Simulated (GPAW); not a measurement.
Planning a run of GPAW 26.7.0 on LiH (Fm-3m). The input:

```python
import json
import numpy as np
from gpaw.mpi import world
from gpaw.response.g0w0 import G0W0

gw = G0W0('full.gpw',
    filename='gw',
    kpts=[0, 12],
    bands=(0, 3),
    ecut=125,
    nbands=53,
    integrate_gamma='WS',
    ppa=True)
gw.calculate()
res = {mode: {k: v for k, v in r.items() if k != 'sigma_eskwn'}
       for mode, r in gw.all_results.items()}

if world.rank == 0:
    with open('result.json', 'w') as f:
        json.dump(res, f, default=lambda x: x.tolist())
```

The database entry behind the starting cell differs from later determinations by our own check (the deuteride, about 0.2 % short), so it need not match the best structure at ambient conditions.

```sh
mpirun -n 4 gpaw python run.py
```

The stored states that it reads are on a 6×6×6 mesh. It takes space group Fm-3m (No. 225, cubic). Conventional cell: a = 4.074 Å, b = 4.074 Å, c = 4.074 Å, α = 90.00°, β = 90.00°, γ = 90.00°. Li has 6 H at 2.04 Å nearest. Nearest to H lie 6 Li at 2.04 Å. Farther neighbours are not listed.

**Question.** Estimate wall time and host memory on 4 MPI ranks of Arm Neoverse V1, shared host.

It took 23 s; on shared hardware allow 11 s to 46 s. Peak host memory was 0.71 GiB.

The screening grows as filled bands × empty bands × pairs of k points, times the square of the screening basis for the matrix.

[Paths, hosts, dates, memory and timing lines, banners, echoed tables and standing remarks are left out of the program output.]

[Logs are printed without paths, hosts, clocks, repeated set-up lines and the standing remarks that a program may print on its own settings, such as how far it seeks lower states.]

[Runs of the session that timed out or met a known fault of the program may be left out.]

[Hosts, paths, dates, database ids (printed as entryN), source tags and the programs' standing remarks are cut or masked in the printed files.]
